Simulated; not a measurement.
**BP (F-43m): thermal expansion under pressure**

It takes space group F-43m (No. 216, cubic). The conventional cell has a = 4.529 Å, b = 4.529 Å, c = 4.529 Å, α = 90.00°, β = 90.00°, γ = 90.00°. B has 4 P at 1.96 Å nearest. P has 4 B at 1.96 Å nearest. Farther neighbours are not listed.

```xyz
2
Lattice="0.0000 2.2646 2.2646 2.2646 0.0000 2.2646 2.2646 2.2646 0.0000" Properties=species:S:1:pos:R:3 pbc="T T T"
B     0.0000    0.0000    0.0000
P     1.1323    1.1323    1.1323
```

- method: DFT RPBE, scalar-relativistic, plane waves, PAW
- program: unnamed code
- settings of one run: cutoff 487.2 eV, 12×12×12 k-mesh, fixed occupations, highest temperature 800 K, 4×4×4 q-mesh
- cost: 7 runs, 8.7 min in all on 4 threads of Arm Neoverse V2, shared host (the runs of this entry)
- notes: The program’s warnings: phonon interpolation lacks quadrupole term and thermal expansion settings.
- settings of these figures: RPBE, 487.2 eV, k 12×12×12, q 4×4×4, 5 GPa
- volume expansion coefficient at 298 K: 8.445 1e-6/K
- C_P at 298 K: 14.64 J/mol-atom/K
- entropy at 298 K: 9.966 J/mol-atom/K
- isothermal bulk modulus at 298 K: 169.9 GPa
- Grüneisen parameter at 298 K: 0.6927
- volume at 298 K: 11.72 Å³/atom
- principal linear expansion coefficients at 298 K: 2.815, 2.815, 2.815 1e-6/K

Near room temperature and at 5 GPa BP expands by 8.44 × 10⁻⁶/K in volume by RPBE, with C_P = 14.6 J/(mol K) per mole of atoms and B_T = 170 GPa. C_P at room temperature is 59 % of the classical 3R an atom, so the stiffest modes are still partly frozen out.

[Logs are printed without paths, hosts, clocks, repeated set-up lines and the standing remarks that a program may print on its own settings, such as how far it seeks lower states.]

[Hosts, paths, dates, database ids (printed as entryN), source tags and the programs' standing remarks are cut or masked in the printed files.]

[A step with changed settings may run another functional than the one named; its input shows which.]
